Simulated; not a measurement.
# Charge state −2 of Cd_Se in CdSe (P6_3mc)

How does the lattice of CdSe (P6_3mc) respond to Cd_Se at charge −2, and which states lie at the filling edge? The model is a cell of 72 host atoms with 1 Se taken out and 1 Cd put in.

Method: plane-wave PAW DFT, r2SCAN; relaxation and single points of a defect supercell at fixed charge in a uniform background.

### 1. Starting point

The cell holds 72 atoms: 37 Cd and 35 Se. Its edges and angles: a = 13.023 Å, b = 13.023 Å, c = 14.159 Å, α = 90.0°, β = 90.0°, γ = 120.0°. It derives from CdSe (space group P6_3mc). Nearest the centre at fractional (0.556, 0.444, 0.438): Cd36 at 0.00 Å, Cd29 at 2.66 Å, Cd61 at 2.66 Å, Cd37 at 2.66 Å, Cd34 at 2.66 Å, Se31 at 4.34 Å, Se63 at 4.34 Å, Se27 at 4.34 Å. The cell carries charge −2.

Coordinates:

```xyz
72
Lattice="13.0227 0.0000 0.0000 -6.5113 11.2780 0.0000 0.0000 0.0000 14.1593" Properties=species:S:1:pos:R:3 pbc="T T T"
Cd    0.0000    2.5062    0.0004
Cd    2.1704    1.2531    3.5402
Se    0.0000    2.5062    2.6615
Se    2.1704    1.2531    6.2014
Cd    0.0000    2.5062    7.0801
Cd    2.1704    1.2531   10.6199
Se    0.0000    2.5062    9.7412
Se    2.1704    1.2531   13.2810
Cd   -2.1704    6.2655    0.0004
Cd    0.0000    5.0124    3.5402
Se   -2.1704    6.2655    2.6615
Se    0.0000    5.0124    6.2014
Cd   -2.1704    6.2655    7.0801
Cd    0.0000    5.0124   10.6199
Se   -2.1704    6.2655    9.7412
Se    0.0000    5.0124   13.2810
Cd   -4.3409   10.0249    0.0004
Cd   -2.1704    8.7718    3.5402
Se   -4.3409   10.0249    2.6615
Se   -2.1704    8.7718    6.2014
Cd   -4.3409   10.0249    7.0801
Cd   -2.1704    8.7718   10.6199
Se   -4.3409   10.0249    9.7412
Se   -2.1704    8.7718   13.2810
Cd    4.3409    2.5062    0.0004
Cd    6.5113    1.2531    3.5402
Se    4.3409    2.5062    2.6615
Se    6.5113    1.2531    6.2014
Cd    4.3409    2.5062    7.0801
Cd    6.5113    1.2531   10.6199
Se    4.3409    2.5062    9.7412
Se    6.5113    1.2531   13.2810
Cd    2.1704    6.2655    0.0004
Cd    4.3409    5.0124    3.5402
Se    2.1704    6.2655    2.6615
Cd    4.3409    5.0124    6.2014
Cd    2.1704    6.2655    7.0801
Cd    4.3409    5.0124   10.6199
Se    2.1704    6.2655    9.7412
Se    4.3409    5.0124   13.2810
Cd    0.0000   10.0249    0.0004
Cd    2.1704    8.7718    3.5402
Se    0.0000   10.0249    2.6615
Se    2.1704    8.7718    6.2014
Cd    0.0000   10.0249    7.0801
Cd    2.1704    8.7718   10.6199
Se    0.0000   10.0249    9.7412
Se    2.1704    8.7718   13.2810
Cd    8.6818    2.5062    0.0004
Cd   10.8522    1.2531    3.5402
Se    8.6818    2.5062    2.6615
Se   10.8522    1.2531    6.2014
Cd    8.6818    2.5062    7.0801
Cd   10.8522    1.2531   10.6199
Se    8.6818    2.5062    9.7412
Se   10.8522    1.2531   13.2810
Cd    6.5113    6.2655    0.0004
Cd    8.6818    5.0124    3.5402
Se    6.5113    6.2655    2.6615
Se    8.6818    5.0124    6.2014
Cd    6.5113    6.2655    7.0801
Cd    8.6818    5.0124   10.6199
Se    6.5113    6.2655    9.7412
Se    8.6818    5.0124   13.2810
Cd    4.3409   10.0249    0.0004
Cd    6.5113    8.7718    3.5402
Se    4.3409   10.0249    2.6615
Se    6.5113    8.7718    6.2014
Cd    4.3409   10.0249    7.0801
Cd    6.5113    8.7718   10.6199
Se    4.3409   10.0249    9.7412
Se    6.5113    8.7718   13.2810
```

The host's dielectric constants go in as inputs: (8.02, 8.02, 8.09) for the electrons alone, (11.43, 11.43, 12.09) with the ions, computed on the host (DFPT, PBEsol, on the r2SCAN cell), and a cell off the functional's own equilibrium shifts the ionic part.

The cell's shortest repeat is 13.0 Å.

### 2. Relaxing the atoms, r2SCAN

Random displacements of about 0.05 Å break the site symmetry at the start, so that the relaxation can reach a distorted minimum if there is one. Forces are taken at one point at (¼, ¼, ¼). The cell holds 2 electrons more than the neutral one, with a uniform background that keeps it neutral on the whole.

The input, qm2.relax/input.yaml:

```yaml
crystal:
  lattice:
    - [4.34089839, 0.0, 0.0]
    - [-2.17044919, 3.75932828, 0.0]
    - [0.0, 0.0, 7.07966347]
  atoms:
    - { symbol: Cd, position: [0.33333333, 0.66666667, 5.722e-05] }
    - { symbol: Cd, position: [0.66666667, 0.33333333, 0.50005722] }
    - { symbol: Se, position: [0.33333333, 0.66666667, 0.37594278] }
    - { symbol: Se, position: [0.66666667, 0.33333333, 0.87594278] }
  supercell: [3, 3, 2]
  defects: [{ substitution: { at: 35, symbol: Cd } }]
total_charge: -2
basis:
  ecutwfc: 500
  xc_grid: 2
hamiltonian:
  xc: r2scan
  pseudopotentials: { kind: paw, paw: { folder: soft_1 } }
kpoints:
  mp_grid: { grid: [1, 1, 1], shift: [0.25, 0.25, 0.25] }
scf:
  occupations: { method: fixed }
  max_iter: 100
output:
  forces: true
  charged_corrections:
    epsilon: [8.02, 8.02, 8.09]
    static_epsilon: [11.43, 11.43, 12.09]
relax:
  f_tol: 0.02
  max_steps: 80
  random_displacement: { amplitude: 0.05, seed: 304 }
checkpoint:
  write: "../qm2.relax.run"
  compress: false
  write_wavefunctions: true
  write_every: 100000
```

Started as:

```bash
dft run input.yaml --threads 32 --pin off --max-ram 56524MiB --backend cuda --events-out ev --progress --plain --runs-dir out --max-vram 78GiB
```

Numbers of over 12 decimals in the logs are rounded to 6 here.

What it wrote:

```text
[... repeated set-up lines and file paths are left out, and long positions are rounded to six places ...]
Engine: dft, aarch64-unknown-linux-gnu
Pseudopotentials: kind: paw
Pseudopotential: Cd, paw, valence charge 20, recommended cutoff 500 eV (meta_gga), soft_1/Cd.paw
Pseudopotential: Se, paw, valence charge 16, recommended cutoff 500 eV (meta_gga), soft_1/Se.paw
Functional definition: r2SCAN
  parameter k0 = 0.174
  parameter k1 = 0.065
  parameter a1 = 4.9479
  exchange = r2scan_x(k0 = k0, k1 = k1, a1 = a1)
  correlation = r2scan_c
[...]
Crystal: 72 atoms, lattice volume = 2079.577 Å³
Basis set: ecut = 500 eV, 52785 PW (Γ), exchange–correlation on 192×192×216 points (8 copies of the dense FFT grid, shifted against one another)
Bands: 782, of which v1, the nominal top of the filled ones, is band 651 counted from 1 (650 counted from 0)
Symmetry: 1 space group operations
k-points: 1
Non-local potential: Cd, projectors of the file, l = 0: 3, l = 1: 2, l = 2: 2, l = 3: 1
Non-local potential: Se, projectors of the file, l = 0: 2, l = 1: 2, l = 2: 3, l = 3: 1
PAW form: soft (Blöchl's): semilocal exchange-correlation on the pseudo side does not see the compensation charge
PAW frozen core: Cd, regenerated for the run's functional (the file was generated under x = pbe(κ = 0.804, μ = 0.219515), c = pbe(β = 0.066725))
PAW frozen core: Se, regenerated for the run's functional (the file was generated under x = pbe(κ = 0.804, μ = 0.219515), c = pbe(β = 0.066725))
PAW one-centre angular grid: Cd, 590 points (default); XC on 160 Gauss nodes
PAW one-centre angular grid: Se, 590 points (default); XC on 160 Gauss nodes
Initial density: superposition of atomic densities (chi_scale 0.1, normalization cell, long waves kept (reshape's long-wave potential 0.49 eV rms))
Initial wavefunctions: pseudopotential atomic-orbital guess
[...]
Functional: x = r2scan, c = r2scan; τ floored in thin density (d = 2e-4 eV/Å³)
SCF iter   1: F=—  HF=-497714.136506 eV  |F-HF|=—  |Δ(HF+E_count)|=         —  Δρ=5.00e-2  dr2=9.23e1  dr2_τ=2.07e-1  ethr=3.10e-3  ⟨swp⟩=4.0  Hψ=2201  notcnv=0  defer=129
preconditioner: auto → Resta (q_TF=auto, 2.523 Å⁻¹)  ε∞=3.5  [insulator: Δε(μ)=0.031 eV  Ē_g=13.084 eV  n_scr=562 (ndim 8)  ℏωp=20.9 eV  f_vac=0.173  ε∞_Penn≈3.5]
SCF iter   2: F=—  HF=-497694.708156 eV  |F-HF|=—  |Δ(HF+E_count)|=    1.94e1  Δρ=2.12e-2  dr2=7.20e0  dr2_τ=4.95e-1  ethr=3.10e-3  ⟨swp⟩=3.0  Hψ=1167  notcnv=0  defer=129
[...]
SCF iter  12: F=-497693.648881 eV  HF=-497693.648881 eV  |F-HF|=7.46e-7  |Δ(HF+E_count)|=   2.65e-6  Δρ=6.07e-6  dr2=1.87e-6  dr2_τ=3.84e-8  ethr=7.68e-10  ⟨swp⟩=4.0  Hψ=2169  notcnv=0
SCF 1 converged in 12 iterations: F = -497693.648881 eV  dr2 = 1.87e-6
  greatest PAW one-centre occupation: 1.002 electrons in one spin orbital (limit 2), on the Cd atom at site 35 (counted from 0), in its partial waves of l = 0
relax step   1: F+E_penalty+E_count = -497693.64888051 eV  Δ(F+E_penalty+E_count) = +0.000e0 eV  max|allowed force component| = 1.012e0 eV/Å  Δτ_max = 0.0000 Å  (12 SCF iters, dr2 threshold 1.00e-5 eV, accepted)
[... the SCF cycles and remarks between the steps are left out from here to the last step ...]
relax step   2: F+E_penalty+E_count = -497694.50774692 eV  Δ(F+E_penalty+E_count) = -8.589e-1 eV  max|allowed force component| = 2.929e-1 eV/Å  Δτ_max = 0.1946 Å  (8 SCF iters, dr2 threshold 6.40e-5 eV, accepted)
relax step   3: F+E_penalty+E_count = -497694.79806735 eV  Δ(F+E_penalty+E_count) = -2.903e-1 eV  max|allowed force component| = 2.244e-1 eV/Å  Δτ_max = 0.1940 Å  (8 SCF iters, dr2 threshold 5.36e-6 eV, accepted)
relax step   4: F+E_penalty+E_count = -497694.96328493 eV  Δ(F+E_penalty+E_count) = -1.652e-1 eV  max|allowed force component| = 1.268e-1 eV/Å  Δτ_max = 0.1940 Å  (8 SCF iters, dr2 threshold 4.22e-6 eV, accepted)
relax step   5: F+E_penalty+E_count = -497695.03093004 eV  Δ(F+E_penalty+E_count) = -6.765e-2 eV  max|allowed force component| = 8.367e-2 eV/Å  Δτ_max = 0.1920 Å  (8 SCF iters, dr2 threshold 5.13e-6 eV, accepted)
relax step   8: F+E_penalty+E_count = -497695.15328592 eV  Δ(F+E_penalty+E_count) = -3.211e-2 eV  max|allowed force component| = 1.770e-1 eV/Å  Δτ_max = 0.1948 Å  (7 SCF iters, dr2 threshold 2.76e-5 eV, accepted)
relax step  11: F+E_penalty+E_count = -497695.21148894 eV  Δ(F+E_penalty+E_count) = -1.004e-2 eV  max|allowed force component| = 7.372e-2 eV/Å  Δτ_max = 0.2000 Å  (8 SCF iters, dr2 threshold 2.66e-6 eV, accepted)
relax step  14: F+E_penalty+E_count = -497695.21743968 eV  Δ(F+E_penalty+E_count) = -8.434e-5 eV  max|allowed force component| = 2.622e-2 eV/Å  Δτ_max = 0.0561 Å  (8 SCF iters, accepted)
relax step  17: F+E_penalty+E_count = -497695.22022803 eV  Δ(F+E_penalty+E_count) = -1.296e-3 eV  max|allowed force component| = 3.342e-2 eV/Å  Δτ_max = 0.1231 Å  (9 SCF iters, accepted)
[...]
SCF 19 converged in 8 iterations: F = -497695.222049 eV  dr2 = 2.11e-7
[...]
relax step  20: F+E_penalty+E_count = -497695.22274020 eV  Δ(F+E_penalty+E_count) = -6.915e-4 eV  max|allowed force component| = 2.229e-2 eV/Å  Δτ_max = 0.0190 Å  (7 SCF iters, dr2 threshold 1.13e-6 eV, accepted)
[...]
SCF 22 converged in 8 iterations: F = -497695.223335 eV  dr2 = 2.42e-8
[...]
SCF converged after 2 iterations
[...]
- { symbol: Se, position: [0.224011, 0.445449, 0.938399] }
    - { symbol: Cd, position: [0.112283, 0.887905, 0.000881] }
    - { symbol: Cd, position: [0.225276, 0.776639, 0.251848] }
    - { symbol: Se, position: [0.115036, 0.888534, 0.187981] }
    - { symbol: Se, position: [0.226831, 0.776979, 0.439465] }
    - { symbol: Cd, position: [0.114297, 0.883569, 0.502840] }
    - { symbol: Cd, position: [0.227148, 0.775668, 0.749447] }
    - { symbol: Se, position: [0.113472, 0.886468, 0.690631] }
    - { symbol: Se, position: [0.224991, 0.777494, 0.939118] }
    - { symbol: Cd, position: [0.439231, 0.213310, -0.013021] }
    - { symbol: Cd, position: [0.553920, 0.110965, 0.257622] }
    - { symbol: Se, position: [0.436498, 0.205130, 0.172909] }
    - { symbol: Se, position: [0.541880, 0.120981, 0.442899] }
    - { symbol: Cd, position: [0.378956, 0.275541, 0.523021] }
    - { symbol: Cd, position: [0.557148, 0.109775, 0.745195] }
    - { symbol: Se, position: [0.442995, 0.221857, 0.695935] }
    - { symbol: Se, position: [0.558002, 0.106993, 0.934588] }
    - { symbol: Cd, position: [0.445542, 0.555549, 0.002344] }
    - { symbol: Cd, position: [0.566703, 0.433123, 0.229293] }
    - { symbol: Se, position: [0.449369, 0.549976, 0.190031] }
    - { symbol: Cd, position: [0.574542, 0.370213, 0.407277] }
    - { symbol: Cd, position: [0.502641, 0.527698, 0.513947] }
    - { symbol: Cd, position: [0.558313, 0.444936, 0.756930] }
    - { symbol: Se, position: [0.448892, 0.558326, 0.697055] }
    - { symbol: Se, position: [0.558181, 0.443226, 0.944592] }
    - { symbol: Cd, position: [0.446062, 0.889194, 0.005772] }
    - { symbol: Cd, position: [0.557268, 0.770448, 0.258430] }
    - { symbol: Se, position: [0.449646, 0.886693, 0.193258] }
    - { symbol: Se, position: [0.547965, 0.759389, 0.444634] }
    - { symbol: Cd, position: [0.455389, 0.894295, 0.493447] }
    - { symbol: Cd, position: [0.560181, 0.780364, 0.751669] }
    - { symbol: Se, position: [0.447702, 0.888255, 0.685014] }
    - { symbol: Se, position: [0.556767, 0.778278, 0.940815] }
    - { symbol: Cd, position: [0.776687, 0.224674, 0.003149] }
    - { symbol: Cd, position: [0.888312, 0.113654, 0.250658] }
    - { symbol: Se, position: [0.776597, 0.226043, 0.190645] }
    - { symbol: Se, position: [0.875867, 0.115543, 0.437818] }
    - { symbol: Cd, position: [0.767074, 0.232871, 0.493299] }
    - { symbol: Cd, position: [0.890065, 0.113525, 0.748587] }
    - { symbol: Se, position: [0.779263, 0.224167, 0.684318] }
    - { symbol: Se, position: [0.888159, 0.113362, 0.938243] }
    - { symbol: Cd, position: [0.786488, 0.560306, -0.009001] }
    - { symbol: Cd, position: [0.890109, 0.448462, 0.258329] }
    - { symbol: Se, position: [0.793430, 0.565031, 0.177257] }
    - { symbol: Se, position: [0.882840, 0.460084, 0.444238] }
    - { symbol: Cd, position: [0.742790, 0.578911, 0.499575] }
    - { symbol: Cd, position: [0.892921, 0.445994, 0.746903] }
    - { symbol: Se, position: [0.779433, 0.555426, 0.691777] }
    - { symbol: Se, position: [0.894390, 0.444021, 0.936167] }
    - { symbol: Cd, position: [0.778355, 0.891863, 0.002624] }
    - { symbol: Cd, position: [0.893045, 0.780780, 0.250796] }
    - { symbol: Se, position: [0.778537, 0.890469, 0.190111] }
    - { symbol: Se, position: [0.897487, 0.793229, 0.436820] }
    - { symbol: Cd, position: [0.771837, 0.890976, 0.495154] }
    - { symbol: Cd, position: [0.889183, 0.777010, 0.747920] }
    - { symbol: Se, position: [0.780923, 0.891812, 0.686277] }
    - { symbol: Se, position: [0.891443, 0.784033, 0.936316] }
```

Wall time 38 s (1 × NVIDIA GB200 with 32 threads of Arm Neoverse V2, shared host); peak memory 3.8 GiB.

Relaxation path:

| step | energy less that of the first step (eV) | largest force component (eV/Å) |
| --- | --- | --- |
| 1 | 0.0000 | 1.0121 |
| 2 | -0.8589 | 0.2929 |
| 3 | -1.1492 | 0.2244 |
| 4 | -1.3144 | 0.1268 |
| 5 | -1.3820 | 0.0837 |
| 6 | -1.4242 | 0.0892 |
| 7 | -1.4723 | 0.1660 |
| 8 | -1.5044 | 0.1770 |
| 9 | -1.5416 | 0.0903 |
| 10 | -1.5526 | 0.1012 |
| 11 | -1.5626 | 0.0737 |
| 12 | -1.5665 | 0.0750 |
| 13 | -1.5685 | 0.0273 |
| 14 | -1.5686 | 0.0262 |
| 15 | -1.5694 | 0.0110 |
| 16 | -1.5701 | 0.0071 |
| 17 | -1.5713 | 0.0334 |
| 18 | -1.5728 | 0.0323 |
| 19 | -1.5732 | 0.0348 |
| 20 | -1.5739 | 0.0223 |
| 21 | -1.5732 | 0.0523 |
| 22 | -1.5745 | 0.0100 |

Relaxation step 21 was tried and not accepted.

The atoms that moved most (Å, from the sites as typed, ahead of the random displacement, the mean shift of all atoms taken out):

| atom | dx | dy | dz | length |
| --- | --- | --- | --- | --- |
| Cd29 | -1.205 | 0.602 | 0.322 | 1.385 |
| Cd36 | 0.725 | -0.837 | -0.438 | 1.191 |
| Cd37 | 0.934 | -0.314 | 0.194 | 1.004 |
| Cd61 | -0.613 | 0.264 | -0.010 | 0.668 |
| Cd34 | 0.213 | -0.127 | -0.297 | 0.387 |
| Se4 | -0.278 | -0.146 | -0.028 | 0.315 |
| Se27 | 0.002 | -0.192 | -0.216 | 0.290 |
| Se28 | -0.248 | 0.112 | 0.067 | 0.280 |

The largest force component ends at 0.0100 eV/Å, within the tolerance of 0.02 eV/Å. The energy fell by 1.57 eV, counted from the randomly displaced start.

Neighbours of Cd36 at the end:

| atom | distance (Å) |
| --- | --- |
| Cd34 | 2.668 |
| Cd29 | 2.748 |
| Cd61 | 2.818 |
| Cd37 | 3.047 |
| Se28 | 3.097 |
| Se60 | 3.614 |
| Se27 | 3.873 |
| Cd26 | 3.880 |
| Cd53 | 3.931 |

### 3. Single point

The relaxed structure is kept and the sampling changed to a 2×2×2 shifted mesh. This run also reports how far each state near the gap is spread.

The sampling is now a 2×2×2 shifted mesh.

The input, qm2.point/input.yaml:

```yaml
crystal:
  checkpoint: "../qm2.relax.run"
  host: checkpoint
total_charge: -2
basis:
  ecutwfc: 500
  xc_grid: 2
hamiltonian:
  xc: r2scan
  pseudopotentials: { kind: paw, paw: { folder: soft_1 } }
kpoints:
  mp_grid: { grid: [2, 2, 2], shift: [0.5, 0.5, 0.5] }
scf:
  occupations: { method: fermi_dirac, width: 0.01 }
  max_iter: 100
output:
  forces: true
  eigenvalues: true
  charged_corrections:
    epsilon: [8.02, 8.02, 8.09]
    static_epsilon: [11.43, 11.43, 12.09]
    defect_position: [0.555556, 0.444444, 0.437971]
  eigenstates: { localisation: true }
  populations: true
  band_densities: [{ bands: [v1, v1] }, { bands: [c1, c1] }]
  write_density: true
  write_potential: true
  volumetric_format: npy
  elf: true
checkpoint:
  read: "../qm2.relax.run"
  write: "../qm2.point.run"
  compress: false
  write_wavefunctions: false
  write_every: 100000
```

What it wrote:

```text
crystal.checkpoint: the structure is that of <dir>, a `relax` run, at its step 22: its result, under r2scan at a charge of -2 e; 72 atoms read, 0 with a starting moment; crystal.structure_sha256 for t [...]
[...]
Crystal: 72 atoms, lattice volume = 2079.577 Å³
Basis set: ecut = 500 eV, 52785 PW (Γ), exchange–correlation on 192×192×216 points (8 copies of the dense FFT grid, shifted against one another)
Bands: 782, of which v1, the nominal top of the filled ones, is band 651 counted from 1 (650 counted from 0)
[...]
SCF iter   2: F=—  HF=-497694.115600 eV  |F-HF|=—  |Δ(HF+E_count)|=   1.11e-2  Δρ=4.76e-4  dr2=5.20e-3  dr2_τ=8.30e-5  ethr=1.44e-6  ⟨swp⟩=2.0  Hψ=4490  notcnv=0
[...]
SCF iter   6: F=—  HF=-497694.132732 eV  |F-HF|=—  |Δ(HF+E_count)|=   2.21e-6  Δρ=3.95e-6  dr2=5.21e-7  dr2_τ=1.56e-8  ethr=3.88e-10  ⟨swp⟩=2.0  Hψ=5252  notcnv=0
SCF iter   7: F=-497694.132732 eV  HF=-497694.132732 eV  |F-HF|=1.35e-8  |Δ(HF+E_count)|=   9.38e-8  Δρ=1.39e-6  dr2=5.37e-8  dr2_τ=1.85e-9  ethr=7.68e-12  ⟨swp⟩=10.0  Hψ=30324  notcnv=0
SCF 1 converged in 7 iterations: F = -497694.132732 eV  dr2 = 5.37e-8
[...]
SCF converged after 7 iterations
[...]
--- Löwdin populations: 72 sites ---
[...]
spilling = 0.005489 (of n_electrons = 1302.000000)
--- Band densities, each state counted as filled ---
[...]
```

Elapsed: 12 s, on 1 × NVIDIA GB200 with 32 threads; peak memory 6 GiB; 2.4 min of CPU time.

The column dr2 measures how far the density is from self-consistency, as an energy; F and HF (Harris–Foulkes) agree once it is small.

Under r2SCAN at a 2×2×2 shifted mesh the largest force component on this structure is 0.08 eV/Å.

States next to the filling edge at the first k-point, on the run's own zero (eigenstates.tsv). The participation number counts the atoms that a state is spread over, of 72; bands count from 0.

| spin | band | energy (eV) | occupation | participation | largest share on | share |
| --- | --- | --- | --- | --- | --- | --- |
| both | 645 | 6.282 | 2.00 | 41.1 | Se39 | 0.06 |
| both | 646 | 6.297 | 2.00 | 38.0 | Se28 | 0.07 |
| both | 647 | 6.392 | 2.00 | 47.8 | Se12 | 0.03 |
| both | 648 | 6.434 | 2.00 | 42.3 | Se4 | 0.06 |
| both | 649 | 7.810 | 2.00 | 12.2 | Cd36 | 0.18 |
| both | 650 | 7.931 | 2.00 | 12.5 | Cd61 | 0.18 |
| both | 651 | 9.004 | 0.00 | 34.7 | Cd36 | 0.09 |
| both | 652 | 9.163 | 0.00 | 52.8 | Cd36 | 0.06 |
| both | 653 | 9.645 | 0.00 | 59.5 | Cd22 | 0.04 |
| both | 654 | 9.707 | 0.00 | 59.9 | Cd36 | 0.04 |
| both | 655 | 9.784 | 0.00 | 47.1 | Cd29 | 0.07 |

Under r2SCAN at the first k-point of a 2×2×2 shifted mesh, the highest filled state is spread over 12 of 72 atoms, and the lowest empty one, 1.07 eV above it, is spread over 35 of 72 atoms.

From the caveats of place-levels on the r2SCAN run of this state at a 2×2×2 shifted mesh, each cut to its opening words:

- charge −2: it parts from the run at its places by a charge that spreads by about 2.1 Å along one vector (2 Å or more is wide), by its potential at epsilon [8.02, 8.02, [...]
- charge −2: a band-filling correction moves a carrier to the host's band edge, which changes its energy by -1.174 eV

### 4. Outcome

- charge: −2
- total moment: none, the run has no spin polarisation
- energy gained in the first finished relaxation of this state as set up: 1.57 eV, from the randomly displaced start
- largest displacement from the ideal sites: 1.39 Å
- neighbours of Cd36: Cd 2.67, Cd 2.75, Cd 2.82, Cd 3.05, Se 3.10, Se 3.61 Å
- move of Cd36 off its site: 1.19 Å
- highest filled state at the first k-point: spread over 12 of 72 atoms
- lowest empty state at the first k-point: 1.07 eV above it, spread over 35 of 72 atoms

**Reading.** At charge −2 the cell relaxes by 1.57 eV from its start (a figure that depends in part on that start) in its first finished relaxation; after the last one (r2SCAN) atoms stand up to 1.39 Å from the ideal sites; at the first k-point the highest filled state is spread over 12 of 72 atoms and the lowest empty one lies 1.07 eV above it. place-levels (r2SCAN) holds charge −2 at 0 μB, and puts (−1/−2) at 1.57 eV (with band filling) above the valence top, with a gap of 1.10 eV. The energy fell by 1.574 eV from the randomly displaced start; against the sites as typed, Cd29 ends farthest off, by 1.39 Å, once the mean shift is taken out. Cd36 ends 1.19 Å from where it was put, so the defect's name tells the start alone. Against a neutral run at the same places, place-levels reads the difference in charge as wide (2.10 Å where it is widest against the cell, wide from 1.95 Å); the carrier so read can be that of either run. Under r2SCAN at a 2×2×2 shifted mesh, the place-levels run that reads this state adds a band-filling term of -1.17 eV, which it does where it finds carriers beyond a band edge of the host. What this leaves open: r2SCAN makes the gap too small and tends to spread out bound carriers; spin–orbit coupling, which can matter with heavy atoms, is left out.

[Logs are printed without paths, hosts, clocks, repeated set-up lines and the standing remarks that a program may print on its own settings, such as how far it seeks lower states.]

[Hosts, paths, dates, database ids (printed as entryN), source tags and the programs' standing remarks are cut or masked in the printed files.]

[A defect's name tells the site on which it was built; relaxed atoms can leave that site.]

[For some hosts the program warned that the k-mesh of the response run may be too coarse for force constants and the static dielectric constant; such warnings are not shown here.]
